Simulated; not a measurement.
# SiC (P6_3mc): N_C, q = −1, part 2 of 2

One charge state (−1) of a substitutional impurity in SiC (P6_3mc), run in a cell of 108 host atoms with 1 C taken out and 1 N put in.

Plane-wave PAW DFT, r2SCAN; relaxation and single points of a defect supercell at fixed charge in a uniform background.

So far: The starting structure; Geometry, r2SCAN.

## Step 3: Levels and charges at this geometry

Level of this step: plane-wave PAW DFT, r2SCAN; single point of a charged defect supercell on the structure relaxed with r2SCAN; PAW set soft_1.

Defect states can disperse in a cell of this size, so the energy is taken again at a 2×2×2 shifted mesh, on the relaxed structure. This run also reports how far each state near the gap is spread.

The sampling is now a 2×2×2 shifted mesh.

Input file qm1.point/input.yaml:

```yaml
crystal:
  checkpoint: "../qm1.relax.run"
  host: checkpoint
total_charge: -1
basis:
  ecutwfc: 500
  xc_grid: 2
hamiltonian:
  xc: r2scan
  pseudopotentials: { kind: paw, paw: { folder: soft_1 } }
kpoints:
  mp_grid: { grid: [2, 2, 2], shift: [0.5, 0.5, 0.5] }
scf:
  occupations: { method: fermi_dirac, width: 0.01 }
  max_iter: 60
output:
  forces: true
  eigenvalues: true
  charged_corrections:
    epsilon: [7.09, 7.09, 7.35]
    static_epsilon: [10.43, 10.43, 10.95]
    defect_position: [0.555556, 0.444444, 0.541528]
  eigenstates: { localisation: true }
  populations: true
  band_densities: [{ bands: [v1, v1] }, { bands: [c1, c1] }]
  write_density: true
  write_potential: true
  volumetric_format: npy
checkpoint:
  read: "../qm1.relax.run"
  write: "../qm1.point.run"
  compress: false
  write_wavefunctions: false
  write_every: 100000
```

Command:

```
$ dft run input.yaml --threads 4 --pin off --max-ram 15073MiB --backend cpu --events-out ev --progress --plain --runs-dir out
```

Numbers of over 12 decimals in the logs are rounded to 6 here.

The program printed:

```text
[...]
crystal.checkpoint: the structure is that of <dir>, a `relax` run, at its step 7: its result, under r2scan at a charge of -1 e; 108 atoms read, 0 with a starting moment; crystal.structure_sha256 for this input is
[...]
Crystal: 108 atoms, lattice volume = 1116.095 Å³
Basis set: ecut = 500 eV, 28399 PW (Γ), exchange–correlation on 144×144×240 points (8 copies of the dense FFT grid, shifted against one another)
Bands: 325, of which v1, the nominal top of the filled ones, is band 217 counted from 1 (216 counted from 0)
Symmetry: 1 space group operations
[...]
k-points: 4 of 8 (time reversal used)
[...]
Stability of the state it starts from, as read at its close in the unpolarized treatment: not read negative (Ritz values of 1 − χ₀K, real part plus size of imaginary part, from 0.97 to 1.4, by its mixing steps under no symmetry)
[...]
SCF iter   8: F=-48252.842504 eV  HF=-48252.842504 eV  |F-HF|=9.82e-9  |Δ(HF+E_count)|=   2.69e-8  Δρ=1.19e-6  dr2=2.37e-8  dr2_τ=1.27e-9  ethr=2.30e-11  ⟨swp⟩=14.0  Hψ=9214  notcnv=0
SCF 1 converged in 8 iterations: F = -48252.842504 eV  dr2 = 2.37e-8
[...]
SCF converged after 8 iterations
Free energy (F): -48252.842504 eV
[...]
Internal energy: -48252.840245 eV  (E = F + TS)
E sigma→0 (E₀):  -48252.841375 eV
Entropy (-TS):   -0.002260 eV (-0.021 meV/atom)
Fermi energy:    12.084520 eV
[...]
--- Forces (eV/Å), atoms counted from 1 ---
  atom   1  Si    -0.04171059     0.01813498     0.00269021
  atom   2  Si     0.01908254    -0.04800151     0.01860176
  [... 8 atoms left out ...]
  atom  11  C     -0.05318305     0.11018339    -0.06360628
  [... 39 atoms left out ...]
  atom  51  Si    -0.26510265     0.19383688    -0.09094153
  [... 1 atom left out ...]
  atom  53  Si     0.17829047    -0.30228666     0.23354628
  [... 3 atoms left out ...]
  atom  57  C     -0.02567559     0.03574503     0.01678294
  [... 1 atom left out ...]
  atom  59  N      0.01777620    -0.00857889    -0.01103960
  [... 29 atoms left out ...]
  atom  89  Si    -0.07395098     0.01209972    -0.19112903
  [... 2 atoms left out ...]
  atom  92  C      0.21228163    -0.13063716    -0.02743616
  [... 2 atoms left out ...]
  atom  95  C     -0.06036525     0.03687961     0.07668911
  [... 5 atoms left out ...]
  atom 101  Si     0.33402396     0.01107149     0.25858394
  [... 5 atoms left out ...]
  atom 107  C     -0.10267369    -0.00329845    -0.08807018
  [... 1 atom left out ...]
  max |Σ_I F_I| component: 6.12e-2 eV/Å
[...]
F Makov-Payne    = n/a  (the rows are of the electrons' constant alone; dft place-levels tells what screens the charge)
[...]
--- Band table (eV) ---
[...]
[... further k-points left out ...]
--- Löwdin populations: 108 sites ---
  site symbol       q [e]
     0     Si      2.9434
     1     Si      2.9410
  [... 8 atoms left out ...]
    10      C      4.9803
  [... 39 atoms left out ...]
    50     Si      2.9340
  [... 1 atom left out ...]
    52     Si      2.9277
  [... 3 atoms left out ...]
    56      C      4.9747
  [... 1 atom left out ...]
    58      N      5.8460
  [... 29 atoms left out ...]
    88     Si      2.9205
  [... 2 atoms left out ...]
    91      C      4.9854
  [... 2 atoms left out ...]
    94      C      4.9811
  [... 5 atoms left out ...]
   100     Si      2.9278
  [... 5 atoms left out ...]
   106      C      4.9803
  [... 1 atom left out ...]
  spilling = 0.010745 (of n_electrons = 434.000000)
--- Band densities, each state counted as filled ---
  window                                       electrons  max residual (eV)  cut levels
  bands: [v1, v1]                               2.000000             3.6e-9           0
  bands: [c1, c1]                               2.000000             3.3e-4           0
```

It took 4.4 min on 4 threads of Arm Neoverse V1, shared host; peak memory 8 GiB; 18 min of CPU time.

In the SCF lines HF is the Harris–Foulkes energy and dr2 the Hartree energy of the density residual, in eV; the loop may stop once dr2 is under the threshold and the program's other checks hold. Hψ counts applications of the Hamiltonian.

Under r2SCAN at a 2×2×2 shifted mesh the largest force component on this structure is 0.33 eV/Å, so it isn't at rest in these settings.

From eigenstates.tsv, first k-point; energies on the run's zero. The participation number counts the atoms that a state is spread over, of 108; bands count from 0.

| spin | band | energy (eV) | occupation | participation | largest share on | share |
| --- | --- | --- | --- | --- | --- | --- |
| both | 211 | 8.742 | 2.00 | 70.1 | C68 | 0.03 |
| both | 212 | 8.860 | 2.00 | 75.1 | C7 | 0.03 |
| both | 213 | 8.900 | 2.00 | 73.2 | C24 | 0.03 |
| both | 214 | 8.989 | 2.00 | 72.9 | C79 | 0.03 |
| both | 215 | 9.118 | 2.00 | 78.8 | C7 | 0.02 |
| both | 216 | 12.047 | 1.96 | 78.5 | Si51 | 0.03 |
| both | 217 | 12.233 | 0.00 | 101.0 | Si28 | 0.02 |
| both | 218 | 12.426 | 0.00 | 84.7 | Si64 | 0.02 |
| both | 219 | 12.533 | 0.00 | 97.4 | Si15 | 0.02 |
| both | 220 | 12.771 | 0.00 | 104.2 | Si53 | 0.01 |
| both | 221 | 13.262 | 0.00 | 98.6 | Si51 | 0.02 |

Under r2SCAN at the first k-point of a 2×2×2 shifted mesh, the highest filled state is spread over 78 of 108 atoms, and the lowest empty one, 0.19 eV above it, is spread over 101 of 108 atoms.

Valence electrons by atom (Löwdin), nearest atoms first, with the excess over far atoms of the same element, which can also hold differences between inequivalent host sites (the log counts sites from 0):

| atom | distance from the centre (Å) | electrons | excess |
| --- | --- | --- | --- |
| N59 | 0.01 | 5.846 | - |
| Si89 | 1.90 | 2.921 | -0.034 |
| Si101 | 1.92 | 2.928 | -0.027 |
| Si53 | 1.92 | 2.928 | -0.027 |
| Si51 | 1.93 | 2.934 | -0.021 |
| C57 | 3.05 | 4.975 | -0.007 |
| C92 | 3.05 | 4.985 | 0.004 |
| C95 | 3.07 | 4.981 | 0.000 |

Smooth density of the highest filled band in the ac plane at fractional y = 0.444, through the centre, with atoms of Si and C and N within 0.45 Å of it.

Ten steps, logarithmic in the rise over the least value, from '0' (0.01 × 1e-2 Å⁻³) to '9' (2.85 × 1e-2 Å⁻³), each cell a mean:
```
21234443322344554421223333
32222333333333333321111222
12211111233321111122210001
21233333332345554323333333
42355555432567777631344555
31356665421578998642455665
41245665431468998631346665
43333444444334555544433444
44444234555565567766553234
44444323444444445565531344
43457743444258996345444676
55567741466558985356555666
56543212467754224565432123
44431112345554444443211123
11111211111222222110001111
22222112223454234421121122
33333112334454124321221123
33333332233334442111223322
21235543222246765201234554
22223223332112233333321233
34331002344321013455420012
22210001233211012344310001
11111001122210111111110011
22233332212334444322332223
```
Columns run along a (9.2 Å), rows up along c (15.1 Å). Atoms in or near the plane, at fractional coordinates: Si at (0.22, 0.33), Si at (0.22, 0.67), C at (0.22, 0.21), C at (0.22, 0.54), Si at (0.55, 0.33), Si at (0.56, 0.67), C at (0.56, 0.21), N at (0.56, 0.54), Si at (0.89, 0.33), Si at (0.89, 0.67), C at (0.89, 0.21), C at (0.89, 0.54).

Smooth density of the lowest empty band in the ac plane at fractional y = 0.444, through the centre, with atoms of Si and C and N within 0.45 Å of it.

Ten steps, logarithmic in the rise over the least value, from '0' (0.06 × 1e-3 Å⁻³) to '9' (7.03 × 1e-3 Å⁻³), each cell a mean:
```
74688899875678777646899998
54567776643456655556777776
34444433222333333345544433
34555555434555544445676654
53567887754667766546888887
63257898763467877533689988
54347898751467887653478987
66654566656665566543245667
87765457777776345422344578
76654666677765565322345677
55446887545568997423478775
66666788644257776677667876
67876433455433325789864334
56677766654455555677777765
53468888653577877644688886
55677666655677666666777665
67788545666776557788886456
67777666666666556788776766
45566899744567777666579986
88756899888777899876478998
99974467899974578887644678
88763035788752145666420257
66654456654554456665445556
65678888875777777755788888
```
Columns run along a (9.2 Å), rows up along c (15.1 Å). Atoms in or near the plane, at fractional coordinates: Si at (0.22, 0.33), Si at (0.22, 0.67), C at (0.22, 0.21), C at (0.22, 0.54), Si at (0.55, 0.33), Si at (0.56, 0.67), C at (0.56, 0.21), N at (0.56, 0.54), Si at (0.89, 0.33), Si at (0.89, 0.67), C at (0.89, 0.21), C at (0.89, 0.54).

Electrostatic potential energy in the ac plane at fractional y = 0.444, through the centre, with atoms of Si and C and N within 0.45 Å of it. With pseudopotentials it is smooth inside the atoms' cores, unlike the true potential.

Ten even steps from '0' (-28 eV) to '9' (13 eV), each cell a mean:
```
87789999877889999877899999
99999999999999999999999999
98899999988899999988999999
76789999876789999866899998
87789999877789999877899999
99999999999999999999999999
99987556899986447899975468
89861331689851432789822414
89972222699862213799842225
99998557999987568999986578
98984003898972005888961017
76785215776774126766762137
87789999877789999877899999
99999999999999999999999999
99987557899986457899975468
89861331689841422789722414
89972222699851213899831215
99998667999987568999986578
99984003899972005899960017
76785215876774126876872137
87789999877889999877899999
99999999999999999999999999
88899999988899999988999999
76789999876789999877899998
```
Columns run along a (9.2 Å; values clipped at the 3rd and 97th percentile), rows up along c (15.1 Å). Atoms in or near the plane, at fractional coordinates: Si at (0.22, 0.33), Si at (0.22, 0.67), C at (0.22, 0.21), C at (0.22, 0.54), Si at (0.55, 0.33), Si at (0.56, 0.67), C at (0.56, 0.21), N at (0.56, 0.54), Si at (0.89, 0.33), Si at (0.89, 0.67), C at (0.89, 0.21), C at (0.89, 0.54).

From the caveats of place-levels on the r2SCAN run of this state at a 2×2×2 shifted mesh, each cut to its opening words:

- charge −1: it parts from the run at its places by a charge that spreads by about 3.1 Å along one vector (1.4 Å or more is wide), by its potential at epsilon [7.09, 7.09, [...]
- charge −1: a band-filling correction moves a carrier to the host's band edge, which changes its energy by -0.312 eV
- charge −1: its alignment with the host at atomic sites is doubtful: the mean over the far sites moves by -0.1106 eV from their farther parts to their nearer, more than [...]
- charge −1: the host's ions (past the first shell or, of a walk that freed a part, those that it held) aren't shown at rest: they stand up to 0.043 Å off their sites, 0.51 [...]
- charge −1: its sublattices stand up to 0.0203 Å off the host's, which by the two runs' forces adds about +0.03 eV to its energy against the host's, and moves the band [...]

## Step 4: Results

- charge: −1
- total moment: none, the run has no spin polarisation
- energy gained in the first finished relaxation of this state as set up: 4.09 eV, from the randomly displaced start
- largest displacement from the ideal sites: 0.05 Å
- neighbours of N59: Si 1.91, Si 1.92, Si 1.92, Si 1.93, C 3.04, C 3.05, C 3.07, C 3.07, C 3.07, C 3.07, C 3.07, C 3.07, C 3.08, C 3.08 Å
- move of N59 off its site: 0.01 Å
- highest filled state at the first k-point: spread over 78 of 108 atoms
- lowest empty state at the first k-point: 0.19 eV above it, spread over 101 of 108 atoms

At charge −1 the cell relaxes by 4.09 eV from its start (a figure that depends in part on that start) in its first finished relaxation; after the last one (r2SCAN) atoms stand up to 0.05 Å from the ideal sites; at the first k-point the highest filled state is spread over 78 of 108 atoms and the lowest empty one lies 0.19 eV above it. place-levels (r2SCAN) holds charge −1 at 0 μB (lowest) and 2 μB (0.06 eV over the lowest), and puts (0/−1) at 2.41 eV (with band filling) (no change of the lowest state) above the valence top, with a gap of 2.37 eV. The energy fell by 4.093 eV from the randomly displaced start; against the sites as typed, Si51 ends farthest off, by 0.05 Å, once the mean shift is taken out. Against a neutral run at the same places, place-levels reads the difference in charge as wide (3.10 Å where it is widest against the cell, wide from 1.39 Å); the carrier so read can be that of either run. Under r2SCAN at a 2×2×2 shifted mesh, the place-levels run that reads this state adds a band-filling term of -0.31 eV, which it does where it finds carriers beyond a band edge of the host. Limits: r2SCAN makes the gap too small and tends to spread out bound carriers; force components of up to 0.33 eV/Å remain in a run at the final settings.

[Logs are printed without paths, hosts, clocks, repeated set-up lines and the standing remarks that a program may print on its own settings, such as how far it seeks lower states.]

[Hosts, paths, dates, database ids (printed as entryN), source tags and the programs' standing remarks are cut or masked in the printed files.]

[A defect's name tells the site on which it was built; relaxed atoms can leave that site.]

[For some hosts the program warned that the k-mesh of the response run may be too coarse for force constants and the static dielectric constant; such warnings are not shown here.]
